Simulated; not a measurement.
# Bilayer T-CrTe2: surface electronic structure, part 3 of 4

Wanted: the bands by layer, the work function or ionisation potential, and valence spectra of bilayer T-CrTe2.

DFT, PBEsol, plane-wave PAW, default files, scalar-relativistic (the session's first sound run).

So far, work function, upper face (eV): step 3 (relaxing the atoms) 5.13.

In doubt: warnings of the run leave room for a lower electronic state (steps 4, 6), so energies may not be the lowest and differences between runs may mislead.

### 4. Layer-resolved bands, DOS and potential (continued)

Table of broadened DOS, unweighted empty DOS by E, zero at the Fermi level; read off at these points:

```csv
E (eV),"broadened DOS, unweighted empty DOS (states/eV/cell)"
-0.93,4.6e-5
-0.72,0.00171
-0.53,0.0290
-0.23,0.491
-0.03,1.34
0.17,2.03
0.38,2.04
0.57,1.74
0.88,1.87
1.07,2.89
1.27,4.39
1.48,5.70
1.68,7.05
1.88,8.26
1.98,8.34
2.17,7.16
2.38,5.62
2.58,4.89
2.77,4.57
2.98,4.11
3.27,3.33
3.48,2.77
3.67,1.84
```

Recipe: projected DOS times atomic cross section and asymmetry factor (linear light, 0° from the polarisation), occupied states only, Fermi edge at 300 K, a Lorentzian width of 0.2 eV growing by 0.03 eV per eV of binding energy, and a resolution of 0.45 eV. Each atom is damped by exp[−depth/(λ cos θ)], θ = 75° from the normal, λ from the universal curve. Curves are cut 10 eV under the photon energy, above any shell that the free atom's threshold puts out of reach, or at the lower edge of the window: 11.2 eV at 21.2 eV, 14.6 eV at 60 eV, 14.6 eV at 1486.7 eV, 14.6 eV at 2984.3 eV and 14.6 eV at 5414.7 eV. A star in tables and legends marks shells that hold the states left over by the projection (1.1 % of the filled ones), a stand-in for orbitals that the files don't project on. Matrix elements of the solid and inelastic losses aren't modelled, nor non-dipole terms, which matter above 3 keV.

How the area divides among the shells (%):

```csv
shell,21.2 eV,60 eV,1486.7 eV,2984.3 eV,5414.7 eV
Te 5s,0.4,10.2,36.2,41.5,48.6
Te 5p,78.0,8.7,56.4,55.7,49.7
Cr 3d,21.5,80.6,6.0,1.4,0.4
```

Cross sections used, in Mb an electron:

```csv
shell,21.2 eV,60 eV,1486.7 eV,2984.3 eV,5414.7 eV
Te 5s,0.034,0.061,8.4e-4,2.4e-4,7.4e-5
Te 5p,1.4,0.050,6.2e-4,1.5e-4,3.9e-5
Cr 3d,1.9,1.2,1.7e-4,1.1e-5,9.3e-7
```

Regions along c: top from 14.2 to 20.4 Å, middle from 10.1 to 14.2 Å.

States with weight above 0.08 nearest the zero at K of the zone, within the window kept, -5.3 to 3.6 eV (levels that the program groups as degenerate share a row):

```csv
E (eV),"weight, total","weight, top","weight, middle",spin
-1.78,2.00,0.77,0.47,down
-1.71,2.00,0.82,0.36,up
-1.01,1.00,0.46,0.07,up
-0.99,2.00,0.69,0.61,down
-0.99,1.00,0.46,0.07,up
-0.51,2.00,0.92,0.17,up
-0.25,2.00,0.92,0.16,up
1.29,2.00,0.85,0.30,up
1.52,1.00,0.45,0.10,down
1.60,1.00,0.45,0.09,down
```

States with weight above 0.08 nearest the zero at Γ of the zone, within the window kept, -5.3 to 3.6 eV (levels that the program groups as degenerate share a row):

```csv
E (eV),"weight, total","weight, top","weight, middle",spin
-1.15,2.00,0.92,0.17,up
-1.14,2.00,0.92,0.15,up
-1.06,1.00,0.37,0.26,down
-0.49,1.00,0.45,0.10,up
-0.48,1.00,0.45,0.09,up
0.52,2.00,0.55,0.90,down
0.59,2.00,0.47,1.06,up
0.83,1.00,0.35,0.29,down
0.86,2.00,0.56,0.88,down
0.96,2.00,0.58,0.84,up
```

The largest force component on a free atom is 0.126 eV/Å. The relaxation held a dispersion term that this run leaves out, so the two needn't agree; the term doesn't enter the levels. At the Fermi level the DOS is 3.78 states/eV a cell, and on the broadened curves Te 5p holds 57 % of the total there.

### 5. With spin–orbit coupling

This step: DFT, PBEsol, plane-wave PAW, default files, with spin-orbit coupling.

Spin–orbit coupling splits and shifts levels of heavy atoms, so the bands are solved again with spinors.

The input, input.yaml:

```yaml
crystal:
  lattice:
    - [3.8632595898, 0.0, 0.0]
    - [-1.9316297949, 3.3456809462, 0.0]
    - [0.0, 0.0, 24.2729875447]
  atoms:
    - { symbol: Te, position: [0.6666666667, 0.3333333333, 0.6752866726] }
    - { symbol: Cr, position: [0.0, 0.0, 0.6152509771], spin: 3.0, spin_axis: [0, 0, 1] }
    - { symbol: Te, position: [0.3333333333, 0.6666666667, 0.5542122557] }
    - { symbol: Te, position: [0.6666666667, 0.3333333333, 0.4457877443] }
    - { symbol: Cr, position: [0.0, 0.0, 0.3847490229], spin: 3.0, spin_axis: [0, 0, 1] }
    - { symbol: Te, position: [0.3333333333, 0.6666666667, 0.3247133274] }
magnetization:
  noncollinear: true
  spin_orbit: true
kpoints:
  mp_grid: { grid: [12, 12, 1] }
  band_path:
    path:
      - [0.3333333333333, 0.3333333333333, 0.0]
      - [0.0, 0.0, 0.0]
      - [0.5, 0.0, 0.0]
      - [0.3333333333333, 0.3333333333333, 0.0]
    npoints: 20
scf:
  occupations: { method: fermi_dirac, width: 0.05 }
  n_extra_bands: 20
hamiltonian:
  xc: pbesol
  pseudopotentials: { kind: paw_fr }
output:
  forces: true
  write_potential: true
  volumetric_format: []
  fatbands: true
```

Started as:

```console
$ dft run input.yaml --threads 4 --pin off --max-ram 14336MiB --backend cpu --events-out ev --progress --plain --runs-dir out
```

Numbers of over 12 decimals in the logs are rounded to 6 here.

The log of the run:

```text
[...]
Crystal: 6 atoms, lattice volume = 313.734 Å³
Basis set: ecut = 420 eV, 6165 PW (Γ), exchange–correlation on 54×54×360 points (8 copies of the dense FFT grid, shifted against one another)
Bands: 112, of which v1, the nominal top of the filled ones, is band 92 counted from 1 (91 counted from 0)
Symmetry: 6 space group operations + 6 with time reversal
[...]
k-points: 19 of 144 (time reversal used)
Projection manifold: j_resolved (fully-relativistic pseudo-atomic orbitals)
[...]
Starting moments: Σ|m| = 6 μB on 2 of 6 sites
[...]
SCF iter   1: F=—  HF=-34318.381904 eV  |F-HF|=—  |Δ(HF+E_count)|=         —  Δρ=8.42e-2  dr2=2.77e1  dr2_m=2.93e0  ethr=3.10e-3  |M|=4.15e0 ∫|m|=5.04e0 μB  |m|>n=1.4e-1 m-floor=1.4e-1 τ_xc=2.5e-15 mc-row=1.4e-1  β_m=0.30  ⟨swp⟩=8.4  Hψ=10675  notcnv=0  defer=96
[...]
SCF iter   6: F=—  HF=-34315.826442 eV  |F-HF|=—  |Δ(HF+E_count)|=   1.80e-2  Δρ=1.03e-3  dr2=2.25e-3  dr2_m=1.39e-4  ethr=1.19e-4  |M|=5.03e0 ∫|m|=6.69e0 μB  |m|>n=1.9e-1 m-floor=1.9e-1 τ_xc=9.1e-3 mc-row=1.9e-1 uncertified=9334  β_m=0.30  ⟨swp⟩=2.9  Hψ=2857  notcnv=0  defer=158
[...]
spin-set hold released at iteration 6 (site moments contracting): the magnetisation degrees of freedom join the quasi-Newton model from the next iteration; the mixer history was flushed
SCF iter   7: F=—  HF=-34315.832898 eV  |F-HF|=—  |Δ(HF+E_count)|=   6.46e-3  Δρ=7.54e-4  dr2=2.93e-3  dr2_m=1.33e-4  ethr=2.45e-6  |M|=5.02e0 ∫|m|=6.67e0 μB  |m|>n=1.8e-1 m-floor=1.8e-1 τ_xc=9.7e-3 mc-row=1.8e-1 uncertified=9438  β_m=0.49  ⟨swp⟩=2.8  Hψ=3859  notcnv=0  defer=158
[...]
SCF iter  15: F=-34315.839605 eV  HF=-34315.839605 eV  |F-HF|=2.14e-8  |Δ(HF+E_count)|=   5.99e-8  Δρ=1.83e-6  dr2=2.39e-8  dr2_m=1.40e-9  ethr=1.09e-10  |M|=5.04e0 ∫|m|=6.66e0 μB  |m|>n=0.0e0 m-floor=0.0e0 τ_xc=1.2e-2 mc-row=0.0e0 uncertified=568  ⟨swp⟩=20.7  Hψ=18066  notcnv=0
SCF 1 converged in 15 iterations: F = -34315.839605 eV  dr2 = 2.39e-8
[...]
SCF converged after 15 iterations
Magnetization: |M| = 5.0389 μB,  M = (+0.0000, +0.0000, +5.0389) μB
Absolute magnetization: 6.6662 μB (∫|m|, with the PAW one-centre terms)
  site 0: m = (-0.0000, +0.0000, -0.1172) μB, |m| = 0.1172 μB  (R = 1.10 Å)
  site 1: m = (+0.0000, -0.0000, +2.6575) μB, |m| = 2.6575 μB  (R = 1.10 Å)
  site 2: m = (-0.0000, -0.0000, -0.1260) μB, |m| = 0.1260 μB  (R = 1.10 Å)
  site 3: m = (-0.0000, +0.0000, -0.1260) μB, |m| = 0.1260 μB  (R = 1.10 Å)
  site 4: m = (+0.0000, -0.0000, +2.6575) μB, |m| = 2.6575 μB  (R = 1.10 Å)
  site 5: m = (-0.0000, -0.0000, -0.1172) μB, |m| = 0.1172 μB  (R = 1.10 Å)
Free energy (F): -34315.839605 eV
[...]
Internal energy: -34315.810403 eV  (E = F + TS)
E sigma→0 (E₀):  -34315.825004 eV
Entropy (-TS):   -0.029202 eV (-4.867 meV/atom)
Fermi energy:    2.424228 eV
[...]
--- Forces (eV/Å), atoms counted from 1 ---
  atom   1  Te     0.00000000     0.00000000     0.12489389
  atom   2  Cr     0.00000000    -0.00000000     0.06579731
  atom   3  Te     0.00000000    -0.00000000     0.08688195
  atom   4  Te    -0.00000000     0.00000000    -0.08688195
  atom   5  Cr    -0.00000000     0.00000000    -0.06579731
  atom   6  Te    -0.00000000    -0.00000000    -0.12489389
  max |Σ_I F_I| component: 2.78e-17 eV/Å
--- Band table (eV; the first three rows and the last of 19) ---
  k-point 0: bands = [... 88 lower, 3.2802, 3.3426, 3.5444, 3.5664, 3.6241, 3.6357, 3.6387, 3.6988, ... 16 higher]
  k-point 1: bands = [... 88 lower, 2.7795, 3.0005, 3.1295, 3.3439, 3.5216, 3.6976, 3.7482, 3.8861, ... 16 higher]
  k-point 2: bands = [... 88 lower, 2.4453, 2.5882, 2.8020, 2.9492, 3.2462, 3.3529, 3.6768, 3.7257, ... 16 higher]
  k-point 18: bands = [... 88 lower, 1.4062, 1.4991, 1.9009, 1.9354, 2.1332, 2.1918, 3.6631, 3.7316, ... 16 higher]
```

Elapsed: 6.7 min, on 4 threads of Arm Neoverse V2, shared host; peak memory 3.3 GiB.

Numbers from this step:

```
free energy               : -34315.8396 eV
energy at zero smearing   : -34315.8250 eV
smearing term TS          : 0.02920 eV
Fermi energy              : 2.424 eV
magnetization             : 5.039 μB
absolute magnetization    : 6.666 μB
symmetry operations       : 6
work function, upper face : 5.082 eV
work function, lower face : 5.082 eV
```

Electronic bands along the path, in eV, zero at the Fermi level; # counts the bands kept:

```csv
point,#24,#25,#26,#27,#28,#29,#30,#31
K,-0.93,-0.52,-0.49,-0.29,-0.23,1.24,1.31,1.51
halfway,-0.33,-0.17,-0.06,0.06,0.60,1.43,1.52,1.64
Γ,0.92,1.12,1.14,1.20,1.21,1.22,1.27,1.29
halfway,-0.09,0.01,0.14,0.44,0.55,1.15,1.18,1.31
M,-0.83,-0.70,-0.68,-0.56,-0.47,0.95,0.99,1.71
halfway,-0.81,-0.67,-0.60,-0.39,-0.15,1.40,1.45,1.54
K,-0.93,-0.52,-0.49,-0.29,-0.23,1.24,1.31,1.51
```

Of the projections kept (layer 1, layer 2, layer 3, remaining atoms, not projected), the largest for each band there; the rest of the weight can lie on other orbitals:

```csv
point,#24,#25,#26,#27,#28,#29,#30,#31
K,remaining atoms 0.59,layer 2 0.56,remaining atoms 0.70,remaining atoms 0.72,layer 2 0.49,layer 2 0.37,remaining atoms 0.67,layer 2 0.49
Γ,remaining atoms 0.49,remaining atoms 0.48,remaining atoms 0.49,remaining atoms 0.49,layer 2 0.49,remaining atoms 0.49,remaining atoms 0.49,remaining atoms 0.48
M,layer 2 0.50,remaining atoms 0.50,remaining atoms 0.50,remaining atoms 0.48,remaining atoms 0.48,remaining atoms 0.47,remaining atoms 0.47,remaining atoms 0.48
K,remaining atoms 0.59,layer 2 0.56,remaining atoms 0.70,remaining atoms 0.72,layer 2 0.49,layer 2 0.37,remaining atoms 0.67,layer 2 0.49
```

The two runs compared:

```csv
quantity,this run,base run,difference
"work function, upper face (eV)",5.0823,5.1328,-0.0505
"work function, lower face (eV)",5.0823,5.1328,-0.0505
```

One result that differs is the work function, upper face, 5.08 eV against 5.13 eV.

### 6. Density and potential on the grid

This step: DFT, PBEsol, plane-wave PAW, default files, scalar-relativistic.

The density, the localisation function and the potential are written on the grid, to look at the bonding.

The input, input.yaml:

```yaml
crystal:
  lattice:
    - [3.8632595898, 0.0, 0.0]
    - [-1.9316297949, 3.3456809462, 0.0]
    - [0.0, 0.0, 24.2729875447]
  atoms:
    - { symbol: Te, position: [0.6666666667, 0.3333333333, 0.6752866726] }
    - { symbol: Cr, position: [0.0, 0.0, 0.6152509771], spin: 3.0 }
    - { symbol: Te, position: [0.3333333333, 0.6666666667, 0.5542122557] }
    - { symbol: Te, position: [0.6666666667, 0.3333333333, 0.4457877443] }
    - { symbol: Cr, position: [0.0, 0.0, 0.3847490229], spin: 3.0 }
    - { symbol: Te, position: [0.3333333333, 0.6666666667, 0.3247133274] }
magnetization:
  spin_polarized: true
kpoints:
  mp_grid: { grid: [12, 12, 1] }
scf:
  occupations: { method: fermi_dirac, width: 0.05 }
  n_extra_bands: 8
hamiltonian:
  xc: pbesol
  pseudopotentials: { kind: paw }
output:
  forces: true
  write_density: true
  write_potential: true
  elf: true
  volumetric_format: npy
```

The log of the run:

```text
[...]
Crystal: 6 atoms, lattice volume = 313.734 Å³
Basis set: ecut = 420 eV, 6165 PW (Γ), exchange–correlation on 54×54×360 points (8 copies of the dense FFT grid, shifted against one another)
Bands: 54, of which v1, the nominal top of the filled ones, is band 46 counted from 1 (45 counted from 0)
Symmetry: 12 space group operations
[...]
k-points: 19 of 144
[...]
Starting moments: Σ|m| = 6 μB on 2 of 6 sites
[...]
SCF iter   1: F=—  HF=-34306.665196 eV  |F-HF|=—  |Δ(HF+E_count)|=         —  Δρ=3.73e-2 (↑3.73e-2 ↓2.04e-2)  dr2=1.02e1  dr2_m=4.03e-1  M=4.593 μB ∫|m|=5.507 μB  β_m=0.30  ethr=3.10e-3  ⟨swp⟩=9.0  Hψ=9200  notcnv=0
[...]
SCF iter  10: F=-34304.953159 eV  HF=-34304.953159 eV  |F-HF|=6.02e-9  |Δ(HF+E_count)|=  9.75e-10  Δρ=1.17e-6 (↑1.17e-6 ↓4.34e-7)  dr2=9.78e-9  dr2_m=5.31e-10  M=4.971 μB ∫|m|=6.646 μB  ethr=5.58e-11  ⟨swp⟩=11.7  Hψ=14256  notcnv=0
SCF 1 converged in 10 iterations: F = -34304.953159 eV  dr2 = 9.78e-9
[...]
SCF converged after 10 iterations
Magnetization: 4.9713 μB (48.4856 up, 43.5144 down)
Absolute magnetization: 6.6556 μB (∫|ρ↑−ρ↓|, with the PAW one-centre terms)
[...]
Per-site moments (μB) at R_I (Å): [(-0.121165, 1.099023), (2.643749, 1.099023), (-0.130942, 1.104548), (-0.130942, 1.104548), (2.643749, 1.099023), (-0.121165, 1.099023)]
Free energy (F): -34304.953159 eV
[...]
Internal energy: -34304.921388 eV  (E = F + TS)
E sigma→0 (E₀):  -34304.937273 eV
Entropy (-TS):   -0.031772 eV (-5.295 meV/atom)
Fermi energy:    2.391838 eV
[...]
--- Forces (eV/Å), atoms counted from 1 ---
  atom   1  Te     0.00000000     0.00000000     0.12609048
  atom   2  Cr     0.00000000    -0.00000000     0.07456212
  atom   3  Te     0.00000000    -0.00000000     0.06810424
  atom   4  Te    -0.00000000     0.00000000    -0.06810424
  atom   5  Cr     0.00000000     0.00000000    -0.07456212
  atom   6  Te    -0.00000000    -0.00000000    -0.12609048
  max |Σ_I F_I| component: 2.78e-17 eV/Å
--- Band table (eV; the first three rows and the last of 38) ---
  k-point 0 ↑: bands = [... 42 lower, 1.2521, 1.9012, 1.9072, 2.9853, 2.9853, 3.3495, 3.3495, 3.6657, ... 4 higher]
  k-point 1 ↑: bands = [... 42 lower, 1.3680, 1.7941, 1.8797, 2.5640, 2.9136, 3.0214, 3.3032, 3.8415, ... 4 higher]
  k-point 2 ↑: bands = [... 42 lower, 1.3824, 1.5762, 1.9238, 2.2780, 2.6300, 2.7010, 3.1112, 3.2755, ... 4 higher]
  k-point 18 ↓: bands = [... 42 lower, 1.3973, 1.3973, 3.9075, 3.9904, 4.3243, 4.3243, 4.4734, 4.4734, ... 4 higher]
```

It took 19 s on 4 threads; peak memory 1.1 GiB; 72 s of CPU time.

Numbers from this step:

* free energy: -34304.9532 eV
* energy at zero smearing: -34304.9373 eV
* smearing term TS: 0.03177 eV
* Fermi energy: 2.392 eV
* magnetization: 4.971 μB
* absolute magnetization: 6.656 μB
* symmetry operations: 12
* work function, upper face: 5.133 eV
* work function, lower face: 5.133 eV

Spin density in the ca plane at fractional y = 0.000, with atoms of Cr within 0.2 Å of it.

Values in e/Å³, 6 rows by 16 columns, each cell a mean:
```
0.0 0.0 0.0 0.0 0.0 0.0 0.0 0.0 1.0 0.6 0.0 0.0 0.0 0.2 1.3 0.2
0.0 0.0 0.0 0.0 0.0 0.0 0.0 0.0 0.1 0.1 0.0 0.0 0.0 0.0 0.1 0.0
0.0 0.0 0.0 0.0 0.0 0.0 0.0 0.0 0.0 0.0 0.0 0.0 0.0 0.0 0.0 0.0
0.0 0.0 0.0 0.0 0.0 0.0 0.0 0.0 0.0 0.0 0.0 0.0 0.0 0.0 0.0 0.0
0.0 0.0 0.0 0.0 0.0 0.0 0.0 0.0 0.2 0.1 0.0 0.0 0.0 0.0 0.3 0.0
0.0 0.0 0.0 0.0 0.0 0.0 0.0 0.1 1.6 0.9 0.0 0.0 0.0 0.2 2.1 0.3
```
Columns run along c (16.0 Å, from fractional 0.03 to 0.68 of the cell), rows up along a (3.9 Å). Atoms in or near the plane, at fractional coordinates: Cr at (0.62, 0.00), Cr at (0.38, 0.00).

ELF of down spins in the ca plane at fractional y = 0.000, with atoms of Cr within 0.2 Å of it. It is the smooth field of the valence electrons, not physical close to the nuclei.

Ten even steps from '0' (0.00) to '9' (0.94), each cell a mean:
```
00000000000000000001103998301100001101799600
00000000000000000123421453134310012431254213
00000000000000012456664101466531135665200256
00000000000000125676666323666652246666423566
00000000000000146776666434666653256666533566
00000000000000135776666434666653256666533566
00000000000000023566775212576642146676311467
00000000000000001245542111255421024553111135
00000000000000000012212787212210001211588402
00000000000000000001004999300000000101899600
```
Columns run along c (16.0 Å, from fractional 0.03 to 0.68 of the cell), rows up along a (3.9 Å). Atoms in or near the plane, at fractional coordinates: Cr at (0.62, 0.00), Cr at (0.38, 0.00).

ELF in the ca plane at fractional y = 0.000, with atoms of Cr within 0.2 Å of it. It is the smooth field of the valence electrons, not physical close to the nuclei.

Ten even steps from '0' (0.00) to '9' (0.93), each cell a mean:
```
00000000000000000011114898312100001112699521
00000000000000000123321453133310012332254223
00000000000000012455653111356531125664211256
00000000000000135666665323566653246666423566
00000000000000246776555423555653256556423555
00000000000000135776565423566653256666423565
00000000000000023566665212566642135665312466
00000000000000001234542222245421023553122235
00000000000000000012212686222210001221477412
00000000000000000001115998411100001112799621
```
Columns run along c (16.0 Å, from fractional 0.03 to 0.68 of the cell), rows up along a (3.9 Å). Atoms in or near the plane, at fractional coordinates: Cr at (0.62, 0.00), Cr at (0.38, 0.00).

[end of part 3 of 4]

[Logs are printed without paths, hosts, clocks, repeated set-up lines and the standing remarks that a program may print on its own settings, such as how far it seeks lower states.]

[Hosts, paths, dates, database ids (printed as entryN), source tags and the programs' standing remarks are cut or masked in the printed files.]

[Maps of the electrostatic potential energy from the program leave out the sawtooth potential of an applied field or a dipole correction, so their vacuum need not be flat; work functions include it.]
